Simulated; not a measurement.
**Y2MnNiO6: parallel and opposed starts**

A self-consistent run ends on one state, which hangs on the start. Several orders of Y2MnNiO6 are therefore started and their energies compared.

Method: PBEsol with U = 4 eV on Mn d and U = 6 eV on Ni d; plane-wave spin-polarised DFT, collinear, default PAW files, self-consistent single point.

**1. Starting point**

The structure is monoclinic, space group P2_1/c (No. 14). Conventional cell: a = 5.280 Å, b = 5.600 Å, c = 9.206 Å, α = 90.00°, β = 124.59°, γ = 90.00°. Y has 8 O at 2.25 to 2.69 Å nearest. Nearest to Mn lie 6 O at 1.93 to 1.96 Å. Nearest to Ni lie 6 O at 2.05 to 2.08 Å. Nearest to O lie 1 Mn at 1.94 Å and 1 Ni at 2.08 Å and 3 Y at 2.29 to 2.64 Å. Nearest to O lie 1 Mn at 1.96 Å and 1 Ni at 2.08 Å and 3 Y at 2.31 to 2.69 Å. O has 1 Mn at 1.93 Å and 1 Ni at 2.05 Å and 2 Y at 2.25 to 2.30 Å nearest. Farther neighbours and most contacts between anions are not listed.

Structure file:

```xyz
20
Lattice="5.2799 0.0000 0.0000 0.0000 5.5998 0.0000 -5.2262 0.0000 7.5793" Properties=species:S:1:pos:R:3 pbc="T T T"
Y    -0.0875    5.2038    1.8851
Y     2.7543    2.4039    1.9046
Y     0.1412    0.3960    5.6942
Y    -2.7006    3.1959    5.6747
Mn    0.0269    2.7999    3.7896
Mn    2.6400    0.0000    0.0000
Ni    0.0000    2.7999    0.0000
Ni   -2.6131    0.0000    3.7896
O    -1.5493    3.8530    3.3914
O     4.2161    1.0531    0.3983
O     1.6030    1.7468    4.1879
O    -4.1623    4.5467    7.1810
O     3.6121    3.9605    0.4360
O    -0.9453    1.1606    3.3537
O    -3.5584    1.6393    7.1433
O     0.9990    4.4392    4.2256
O    -2.0286    5.3913    5.7422
O    -0.5307    2.5914    5.6267
O     2.0824    0.2085    1.8371
O     0.5845    3.0084    1.9526
```

**2. Run 1 (ferro ++++)**

The density is converged from the given moments; the state reached depends on that start.

All moments start parallel, the simplest order.

The input, input.yaml:

```yaml
crystal:
  lattice:
    - [5.2799065752, 0.0, 0.0]
    - [0.0, 5.599818, 0.0]
    - [-5.226166174, 0.0, 7.5792624705]
  atoms:
    - { symbol: "Y", position: [0.229614, 0.929282, 0.248714] }
    - { symbol: "Y", position: [0.770386, 0.429282, 0.251286] }
    - { symbol: "Y", position: [0.770386, 0.070718, 0.751286] }
    - { symbol: "Y", position: [0.229614, 0.570718, 0.748714] }
    - { symbol: Mn, position: [0.5, 0.5, 0.5], spin: 4.5 }
    - { symbol: Mn, position: [0.5, 0.0, 0.0], spin: 4.5 }
    - { symbol: Ni, position: [0.0, 0.5, 0.0], spin: 2.0 }
    - { symbol: Ni, position: [0.0, 0.0, 0.5], spin: 2.0 }
    - { symbol: O, position: [0.149474, 0.688055, 0.447455] }
    - { symbol: O, position: [0.850526, 0.188055, 0.052545] }
    - { symbol: O, position: [0.850526, 0.311945, 0.552545] }
    - { symbol: O, position: [0.149474, 0.811945, 0.947455] }
    - { symbol: O, position: [0.74106, 0.707259, 0.057522] }
    - { symbol: O, position: [0.25894, 0.207259, 0.442478] }
    - { symbol: O, position: [0.25894, 0.292741, 0.942478] }
    - { symbol: O, position: [0.74106, 0.792741, 0.557522] }
    - { symbol: O, position: [0.365692, 0.962765, 0.75762] }
    - { symbol: O, position: [0.634308, 0.462765, 0.74238] }
    - { symbol: O, position: [0.634308, 0.037235, 0.24238] }
    - { symbol: O, position: [0.365692, 0.537235, 0.25762] }
magnetization:
  spin_polarized: true
kpoints:
  mp_grid: { grid: [6, 4, 4] }
hamiltonian:
  xc: pbesol
  hubbard:
    sites:
      - { species: Mn, l: d, u_eff: 4.0 }
      - { species: Ni, l: d, u_eff: 6.0 }
    projectors: ortho-atomic
scf:
  occupations: { method: fermi_dirac, width: 0.05 }
checkpoint:
  write: ground.run
  compress: false
  write_wavefunctions: false
  write_every: 100000
```

The run is started by

```bash
> dft run input.yaml --threads 32 --pin off --max-ram 92160MiB --backend cuda --events-out ev --progress --plain --runs-dir out --max-vram 78GiB
```

Numbers of over 12 decimals in the logs are rounded to 6 here.

The program printed:

```text
Engine: dft, aarch64-unknown-linux-gnu
Pseudopotentials: kind: paw
Pseudopotential: Y, paw, valence charge 11, recommended cutoff 420 eV (normal), Y.paw
Pseudopotential: Mn, paw, valence charge 15, recommended cutoff 420 eV (normal), Mn.paw
Pseudopotential: Ni, paw, valence charge 18, recommended cutoff 420 eV (normal), Ni.paw
Pseudopotential: O, paw, valence charge 6, recommended cutoff 420 eV (normal), O.paw
Functional definition: PBEsol
  exchange = pbesol_x
  correlation = pbesol_c
concurrent solve slots: 28 of 32 are kept, ahead of what memory takes: no pass of the eigensolver takes more rounds on 28
[...]
Crystal: 20 atoms, lattice volume = 224.092 Å³
Basis set: ecut = 420 eV, 4371 PW (Γ)
Bands: 118, of which v1, the nominal top of the filled ones, is band 91 counted from 1 (90 counted from 0)
Symmetry: 4 space group operations
Space group: P21/c (ITA 14), of the structure as read, at distance tolerance 6.1e-5 Å
Magnetic group: BNS 14.75 (UNI 82), of the structure as read, at distance tolerance 6.1e-5 Å
k-points: 42 of 96
Non-local potential: Y, projectors of the file, l = 0: 3, l = 1: 2, l = 2: 2, l = 3: 1
Non-local potential: Mn, projectors of the file, l = 0: 3, l = 1: 2, l = 2: 3, l = 3: 1
Non-local potential: Ni, projectors of the file, l = 0: 3, l = 1: 2, l = 2: 3, l = 3: 1
Non-local potential: O, projectors of the file, l = 0: 2, l = 1: 2, l = 2: 1
PAW form: soft (Blöchl's): semilocal exchange-correlation on the pseudo side does not see the compensation charge
PAW frozen core: Y, regenerated for the run's functional, and the local potential with it (the file was generated under x = pbe(κ = 0.804, μ = 0.219515), c = pbe(β = 0.066725))
PAW frozen core: Mn, regenerated for the run's functional, and the local potential with it (the file was generated under x = pbe(κ = 0.804, μ = 0.219515), c = pbe(β = 0.066725))
PAW frozen core: Ni, regenerated for the run's functional, and the local potential with it (the file was generated under x = pbe(κ = 0.804, μ = 0.219515), c = pbe(β = 0.066725))
PAW frozen core: O, regenerated for the run's functional, and the local potential with it (the file was generated under x = pbe(κ = 0.804, μ = 0.219515), c = pbe(β = 0.066725))
PAW one-centre angular grid: Y, 590 points (default); XC on 64 Gauss nodes
PAW one-centre angular grid: Mn, 590 points (default); XC on 64 Gauss nodes
PAW one-centre angular grid: Ni, 590 points (default); XC on 64 Gauss nodes
[...]
Initial density: superposition of atomic densities (chi_scale 0.1, normalization cell, long waves kept (reshape's long-wave potential 0.00 eV rms))
Starting moments: Σ|m| = 13 μB on 4 of 20 sites
Initial wavefunctions: pseudopotential atomic-orbital guess
[...]
Functional: x = pbesol(κ = 0.804, μ = 0.123457), c = pbesol(β = 0.046)
SCF iter   1: F=—  HF=-41271.332162 eV  |F-HF|=—  |Δ(HF+E_count)|=         —  Δρ=1.60e-1 (↑5.31e-2 ↓1.60e-1)  dr2=6.97e1  dr2_m=8.58e0  M=9.386 μB ∫|m|=10.224 μB  β_m=0.30  ethr=3.10e-3  ⟨swp⟩=5.5  Hψ=32364  notcnv=0  defer=468
preconditioner: auto → Kerker (q_TF=auto, 2.635 Å⁻¹)  [metal: Δε(μ)=0.005 eV  Ē_g=13.608 eV  σ=0.050 eV  W_gap=0.03  n_scr=66 (ndim 8)  ℏωp=29.6 eV  f_vac=0.000  D(μ)=7.47/eV (n_scr^D=52)]
spin=Collinear: Kerker preconditioning applied to the charge; magnetization (m = ρ↑ − ρ↓) channel mixes plain (no charge-response kernel on spin).
SCF iter   2: F=—  HF=-41265.574248 eV  |F-HF|=—  |Δ(HF+E_count)|=    5.76e0  Δρ=4.27e-2 (↑3.22e-2 ↓4.27e-2)  dr2=3.82e0  dr2_m=9.72e-1  M=10.011 μB ∫|m|=11.345 μB  β_m=0.30  ethr=3.10e-3  ⟨swp⟩=3.7  Hψ=21433  notcnv=0  defer=1290
preconditioner: auto → Resta (q_TF=auto, 2.635 Å⁻¹)  ε∞=5.7  [insulator: Δε(μ)=0.401 eV  Ē_g=13.640 eV  σ=0.050 eV  W_gap=0.96  n_scr=66 (ndim 8)  ℏωp=29.6 eV  f_vac=0.000  D(μ)=0.22/eV (n_scr^D=0)  ε∞_Penn≈5.7]
spin=Collinear: Resta preconditioning applied to the charge; magnetization (m = ρ↑ − ρ↓) channel mixes plain (no charge-response kernel on spin).
SCF iter   3: F=—  HF=-41266.961329 eV  |F-HF|=—  |Δ(HF+E_count)|=    1.39e0  Δρ=2.81e-2 (↑2.63e-2 ↓2.81e-2)  dr2=1.73e0  dr2_m=7.91e-1  M=10.000 μB ∫|m|=11.302 μB  β_m=0.30  ethr=2.10e-3  ⟨swp⟩=2.6  Hψ=19979  notcnv=0  defer=1235
[...]
SCF iter  11: F=—  HF=-41269.979370 eV  |F-HF|=—  |Δ(HF+E_count)|=   3.74e-2  Δρ=4.89e-3 (↑4.75e-3 ↓4.89e-3)  dr2=1.61e-3  dr2_m=4.73e-2  M=10.000 μB ∫|m|=11.260 μB  β_m=0.30  ethr=1.54e-6  ⟨swp⟩=2.0  Hψ=15204  notcnv=0  defer=1259
Mixer restart at iter 11: flushing history
spin-set hold released at iteration 11 (site moments contracting): the magnetisation degrees of freedom join the quasi-Newton model from the next iteration; the mixer history was flushed
SCF iter  12: F=—  HF=-41270.003271 eV  |F-HF|=—  |Δ(HF+E_count)|=   2.39e-2  Δρ=4.13e-3 (↑3.96e-3 ↓4.13e-3)  dr2=2.11e-3  dr2_m=3.31e-2  M=10.000 μB ∫|m|=11.239 μB  β_m=0.47  ethr=8.86e-7  ⟨swp⟩=2.0  Hψ=16236  notcnv=0  defer=1263
[...]
SCF iter  21: F=-41270.046579 eV  HF=-41270.046579 eV  |F-HF|=2.27e-9  |Δ(HF+E_count)|=   2.31e-7  Δρ=5.21e-6 (↑2.95e-6 ↓5.21e-6)  dr2=6.76e-8  dr2_m=9.53e-9  M=10.000 μB ∫|m|=11.071 μB  ethr=1.54e-11  ⟨swp⟩=3.0  Hψ=25324  notcnv=0
SCF 1 converged in 21 iterations: F = -41270.046579 eV  dr2 = 6.76e-8
  greatest PAW one-centre occupation: 1.002 electrons in one spin orbital (limit 2), on the Ni atom at site 7 (counted from 0), in its partial waves of l = 1
concurrent solve slots: 26 of 32 are kept, ahead of what memory takes: no pass of the eigensolver takes more rounds on 26
[...]
Symmetry: 2 space group operations
k-points: 52 of 96
[...]
Starting moments: Σ|m| = 13 μB on 4 of 20 sites; this step starts from the density that it was given
[...]
iter 1 solved again at ethr=3.72e-11 eV; its pass at ethr=5.49e-7 eV (dr2=6.77e-8 eV) is discarded
SCF iter   1: F=—  HF=-41270.046579 eV  |F-HF|=—  |Δ(HF+E_count)|=         —  Δρ=5.21e-6 (↑2.95e-6 ↓5.21e-6)  dr2=6.77e-8  dr2_m=9.53e-9  M=10.000 μB ∫|m|=11.071 μB  ethr=3.72e-11  ⟨swp⟩=1.0  Hψ=51492  notcnv=0
[...]
an SCF along what the orbitals of the run's state read of its open shells (or to have them read: on a GPU, or by another smearing), with 2 of the crystal's symmetry operations given up (52 k-points in place of 42), reached no lower state that the run goes on to. This is no proof of a minimum
SCF converged after 21 iterations
Magnetization: 10.0000 μB (96.0000 up, 86.0000 down)
Absolute magnetization: 11.1129 μB (∫|ρ↑−ρ↓|, with the PAW one-centre terms)
Spin contamination: 0.3203 ħ² per cell (⟨S²⟩ above its minimum at these occupations)
Per-site moments (μB) at R_I (Å): [(0.00496918, 0.929361), (0.00496918, 0.929361), (0.00496918, 0.929361), (0.00496918, 0.929361), (2.859712, 0.796581), (2.859712, 0.796581), (1.640800, 0.845131), (1.640800, 0.845131), (-0.0051702, 0.798992), (-0.0051702, 0.798992), (-0.0051702, 0.798992), (-0.0051702, 0.798992), (-0.00503178, 0.806482), (-0.00503178, 0.806482), (-0.00503178, 0.806482), (-0.0050 [...]
Free energy (F): -41270.046579 eV
Harris-Foulkes:  -41270.046579 eV  (|F-HF|=2.27e-9)
Internal energy: -41270.046579 eV  (E = F + TS)
E sigma→0 (E₀):  -41270.046579 eV
Entropy (-TS):   -0.000000 eV (-0.000 meV/atom)
Fermi energy:    11.360910 eV
--- Per-component energies (eV) ---
  E_band       = -1613.971883
  E_kinetic    = 4461.351398
  E_local      = -18885.377568  (includes V_loc(G=0)·N_el)
  E_nonlocal   = 2543.594635
  E_hartree    = 7505.596932
  E_xc         = -1956.463663
  E_vxc        = -2424.531525  (∫ρ·V_xc dr)
  E_hubbard    = 6.965079  (on-site DFT+U / exact-exchange correction)
  E_vhub       = -56.392215  (the Hubbard potential's part of the band-sum identity)
  E_paw        = -18640.660687  (= ΣΔE_a)
  E_vpaw       = -2263.838482  (= ΣTr[D̂ρ^β])
  E_aug_tail   = 0.030633  (compensation charges beyond the density's cutoff)
  E_ewald      = -16306.835763
  E_core_change = 1.752424  (= ΣΔE_core)
  E_smearing   = -0.000000  (= −TS)
  E_closure    = -0.000000  (closes the sum)
  Σ components = -41270.046579   (vs F -41270.046579, Δ=0.00e0)
Occupation matrices written to <dir>
```

The job ended after 7.9 s (1 × NVIDIA GB200 with 32 threads of Arm Neoverse V2, shared host; peak memory 2.7 GiB; 1.7 min of CPU time).

Site moment by atom:

| atom | site moment (μB) |
| --- | --- |
| Y1 | 0.00 |
| Y2 | 0.00 |
| Y3 | 0.00 |
| Y4 | 0.00 |
| Mn5 | 2.86 |
| Mn6 | 2.86 |
| Ni7 | 1.64 |
| Ni8 | 1.64 |
| O9 | -0.01 |
| O10 | -0.01 |
| O11 | -0.01 |
| O12 | -0.01 |
| O13 | -0.01 |
| O14 | -0.01 |
| O15 | -0.01 |
| O16 | -0.01 |
| O17 | 0.00 |
| O18 | 0.00 |
| O19 | 0.00 |
| O20 | 0.00 |

The run ends ferromagnetic, with moments up to 2.86 μB.

**3. Run 2 (antiferro +−−+)**

Opposed moments come next; the k mesh has the same density, so that energies compare.

The shells start from the occupation matrices of the lowest run so far, in the hope that the orders share one orbital state.

input.yaml: that of step 2 with these lines changed.

```diff
@@ -11,4 +11,4 @@
     - { symbol: Mn, position: [0.5, 0.5, 0.5], spin: 4.5 }
-    - { symbol: Mn, position: [0.5, 0.0, 0.0], spin: 4.5 }
-    - { symbol: Ni, position: [0.0, 0.5, 0.0], spin: 2.0 }
+    - { symbol: Mn, position: [0.5, 0.0, 0.0], spin: -4.5 }
+    - { symbol: Ni, position: [0.0, 0.5, 0.0], spin: -2.0 }
     - { symbol: Ni, position: [0.0, 0.0, 0.5], spin: 2.0 }
@@ -33,5 +33,64 @@
   hubbard:
+    occupation_matrices:
+      a4_more:
+        matrix:
+          - [0.7, -0.1598, -0.0517, -0.0227, -0.0212]
+          - [-0.1598, 0.9089, -0.0239, -0.0057, -0.0242]
+          - [-0.0517, -0.0239, 0.9516, -0.0504, 0.0964]
+          - [-0.0227, -0.0057, -0.0504, 0.9295, 0.1347]
+          - [-0.0212, -0.0242, 0.0964, 0.1347, 0.7056]
+      a4_less:
+        matrix:
+          - [0.274, 0.0741, 0.0212, 0.011, 0.0133]
+          - [0.0741, 0.1484, 0.0078, 0.0016, 0.0106]
+          - [0.0212, 0.0078, 0.1355, 0.0089, -0.0474]
+          - [0.011, 0.0016, 0.0089, 0.141, -0.064]
+          - [0.0133, 0.0106, -0.0474, -0.064, 0.2665]
+      a5_more:
+        matrix:
+          - [0.7, -0.1598, 0.0517, -0.0227, 0.0212]
+          - [-0.1598, 0.9089, 0.0239, -0.0057, 0.0242]
+          - [0.0517, 0.0239, 0.9516, 0.0504, 0.0964]
+          - [-0.0227, -0.0057, 0.0504, 0.9295, -0.1347]
+          - [0.0212, 0.0242, 0.0964, -0.1347, 0.7056]
+      a5_less:
+        matrix:
+          - [0.274, 0.0741, -0.0212, 0.011, -0.0133]
+          - [0.0741, 0.1484, -0.0078, 0.0016, -0.0106]
+          - [-0.0212, -0.0078, 0.1355, -0.0089, -0.0474]
+          - [0.011, 0.0016, -0.0089, 0.141, 0.064]
+          - [-0.0133, -0.0106, -0.0474, 0.064, 0.2665]
+      a6_more:
+        matrix:
+          - [0.9909, 0.0062, 0.0021, -0.0011, -0.0012]
+          - [0.0062, 0.9902, -0.0015, -0.0007, 0.0022]
+          - [0.0021, -0.0015, 0.9938, 0.0021, -0.0036]
+          - [-0.0011, -0.0007, 0.0021, 0.9924, 0.005]
+          - [-0.0012, 0.0022, -0.0036, 0.005, 0.991]
+      a6_less:
+        matrix:
+          - [0.3383, 0.3121, 0.079, -0.0478, -0.0247]
+          - [0.3121, 0.8435, -0.0312, 0.0125, 0.0352]
+          - [0.079, -0.0312, 0.9307, 0.0782, -0.1858]
+          - [-0.0478, 0.0125, 0.0782, 0.8857, 0.2625]
+          - [-0.0247, 0.0352, -0.1858, 0.2625, 0.3229]
+      a7_more:
+        matrix:
+          - [0.9909, 0.0062, -0.0021, -0.0011, 0.0012]
+          - [0.0062, 0.9902, 0.0015, -0.0007, -0.0022]
+          - [-0.0021, 0.0015, 0.9938, -0.0021, -0.0036]
+          - [-0.0011, -0.0007, -0.0021, 0.9924, -0.005]
+          - [0.0012, -0.0022, -0.0036, -0.005, 0.991]
+      a7_less:
+        matrix:
+          - [0.3383, 0.3121, -0.079, -0.0478, 0.0247]
+          - [0.3121, 0.8435, 0.0312, 0.0125, -0.0352]
+          - [-0.079, 0.0312, 0.9307, -0.0782, -0.1858]
+          - [-0.0478, 0.0125, -0.0782, 0.8857, -0.2625]
+          - [0.0247, -0.0352, -0.1858, -0.2625, 0.3229]
     sites:
-      - { species: Mn, l: d, u_eff: 4.0 }
-      - { species: Ni, l: d, u_eff: 6.0 }
+      - { site: 4, l: d, u_eff: 4.0, starting_ns: [{ spin: up, occupation_matrix: a4_more }, { spin: down, occupation_matrix: a4_less }] }
+      - { site: 5, l: d, u_eff: 4.0, starting_ns: [{ spin: up, occupation_matrix: a5_less }, { spin: down, occupation_matrix: a5_more }] }
+      - { site: 6, l: d, u_eff: 6.0, starting_ns: [{ spin: up, occupation_matrix: a6_less }, { spin: down, occupation_matrix: a6_more }] }
+      - { site: 7, l: d, u_eff: 6.0, starting_ns: [{ spin: up, occupation_matrix: a7_more }, { spin: down, occupation_matrix: a7_less }] }
     projectors: ortho-atomic
@@ -39,2 +98,3 @@
   occupations: { method: fermi_dirac, width: 0.05 }
+  lower_state_search: "off"
 checkpoint:
```

The program printed:

```text
[...]
Crystal: 20 atoms, lattice volume = 224.092 Å³
Basis set: ecut = 420 eV, 4371 PW (Γ)
Bands: 118, of which v1, the nominal top of the filled ones, is band 91 counted from 1 (90 counted from 0)
Symmetry: 2 space group operations
[...]
k-points: 52 of 96
[...]
Starting moments: Σ|m| = 13 μB on 4 of 20 sites
Starting magnetic order: altermagnet, d-wave, bulk spin-momentum locking; spin-degenerate plane through Γ normal to [0 1 0] of the run's lattice
[...]
SCF iter   1: F=—  HF=-41272.179902 eV  |F-HF|=—  |Δ(HF+E_count)|=         —  Δρ=8.18e-2 (↑8.18e-2 ↓8.18e-2)  dr2=3.28e1  dr2_m=3.47e0  M=-0.000 μB ∫|m|=10.635 μB  β_m=0.30  ethr=3.10e-3  ⟨swp⟩=5.0  Hψ=39216  notcnv=0  defer=1022
[...]
SCF iter   2: F=—  HF=-41268.864056 eV  |F-HF|=—  |Δ(HF+E_count)|=    3.32e0  Δρ=4.07e-2 (↑4.07e-2 ↓4.07e-2)  dr2=2.99e0  dr2_m=2.05e0  M=0.000 μB ∫|m|=11.147 μB  β_m=0.30  ethr=3.10e-3  ⟨swp⟩=3.1  Hψ=25162  notcnv=0  defer=2004
[...]
SCF iter   7: F=—  HF=-41269.889229 eV  |F-HF|=—  |Δ(HF+E_count)|=   4.76e-2  Δρ=6.80e-3 (↑6.80e-3 ↓6.80e-3)  dr2=1.18e-3  dr2_m=9.43e-2  M=0.000 μB ∫|m|=11.097 μB  β_m=0.30  ethr=8.72e-6  ⟨swp⟩=2.0  Hψ=20724  notcnv=0  defer=1910
[...]
SCF iter  12: F=—  HF=-41269.953631 eV  |F-HF|=—  |Δ(HF+E_count)|=   3.65e-4  Δρ=1.37e-4 (↑1.37e-4 ↓1.37e-4)  dr2=3.12e-5  dr2_m=2.36e-5  M=-0.000 μB ∫|m|=10.948 μB  β_m=0.81  ethr=2.15e-7  ⟨swp⟩=2.0  Hψ=19971  notcnv=0  defer=1888
[...]
SCF iter  18: F=—  HF=-41269.954120 eV  |F-HF|=—  |Δ(HF+E_count)|=   4.29e-7  Δρ=1.10e-5 (↑1.07e-5 ↓1.10e-5)  dr2=6.94e-7  dr2_m=2.19e-8  M=0.000 μB ∫|m|=10.941 μB  β_m=0.74  ethr=5.36e-10  ⟨swp⟩=2.0  Hψ=19588  notcnv=0  defer=1888
[...]
SCF iter  20: F=-41269.954120 eV  HF=-41269.954120 eV  |F-HF|=2.38e-8  |Δ(HF+E_count)|=   2.27e-8  Δρ=2.61e-6 (↑2.60e-6 ↓2.61e-6)  dr2=3.46e-8  dr2_m=3.71e-9  M=-0.000 μB ∫|m|=10.941 μB  ethr=5.49e-11  ⟨swp⟩=1.9  Hψ=28148  notcnv=0
SCF 1 converged in 20 iterations: F = -41269.954120 eV  dr2 = 3.46e-8
[...]
SCF converged after 20 iterations
Magnetization: -0.0000 μB (91.0000 up, 91.0000 down)
Absolute magnetization: 10.9772 μB (∫|ρ↑−ρ↓|, with the PAW one-centre terms)
[...]
Per-site moments (μB) at R_I (Å): [(-0.000365474, 0.929361), (0.000365486, 0.929361), (-0.000365474, 0.929361), (0.000365486, 0.929361), (2.797285, 0.796581), (-2.797285, 0.796581), (-1.649265, 0.845131), (1.649265, 0.845131), (0.00163087, 0.798992), (-0.00163083, 0.798992), (0.00163087, 0.798992), (-0.00163083, 0.798992), (0.00321993, 0.806482), (-0.00321988, 0.806482), (0.00321993, 0.806482),  [...]
Free energy (F): -41269.954120 eV
[...]
Internal energy: -41269.954120 eV  (E = F + TS)
E sigma→0 (E₀):  -41269.954120 eV
Entropy (-TS):   -0.000000 eV (-0.000 meV/atom)
Fermi energy:    11.385222 eV
[...]
--- Specified on-site occupations, and those of the state reported ---
  electrons in the specified blocks: 26.8808 specified, 26.8933 found
  site 4 (l=d) ↑: largest change of an orbital's occupation 0.0336; electrons 4.1956 specified, 4.1625 found; spectral distance 0.0314
  site 5 (l=d) ↓: largest change of an orbital's occupation 0.0336; electrons 4.1956 specified, 4.1625 found; spectral distance 0.0314
[...]
Occupation matrices written to <dir>
```

The job ended after 5 s (1 × NVIDIA GB200 with 32 threads; peak memory 1.7 GiB; 50 s of CPU time).

Site moment by atom:

| atom | site moment (μB) |
| --- | --- |
| Y1 | 0.00 |
| Y2 | 0.00 |
| Y3 | 0.00 |
| Y4 | 0.00 |
| Mn5 | 2.80 |
| Mn6 | -2.80 |
| Ni7 | -1.65 |
| Ni8 | 1.65 |
| O9 | 0.00 |
| O10 | 0.00 |
| O11 | 0.00 |
| O12 | 0.00 |
| O13 | 0.00 |
| O14 | 0.00 |
| O15 | 0.00 |
| O16 | 0.00 |
| O17 | 0.05 |
| O18 | -0.05 |
| O19 | 0.05 |
| O20 | -0.05 |

The run ends antiferromagnetic, with moments up to 2.80 μB, 4.62 meV an atom above the first run in free energy.

(Continued in part 2 of 2.)

[Logs and program files are shortened in this print: banners, set-up blocks, solver, clock and traceback lines can be left out without a mark of their own.]

[Logs are printed without paths, hosts, clocks, repeated set-up lines and the standing remarks that a program may print on its own settings, such as how far it seeks lower states.]

[Hosts, paths, dates, database ids (printed as entryN), source tags and the programs' standing remarks are cut or masked in the printed files.]

[Where a cell is said to come from a database of computed structures, the database is the Materials Project.]
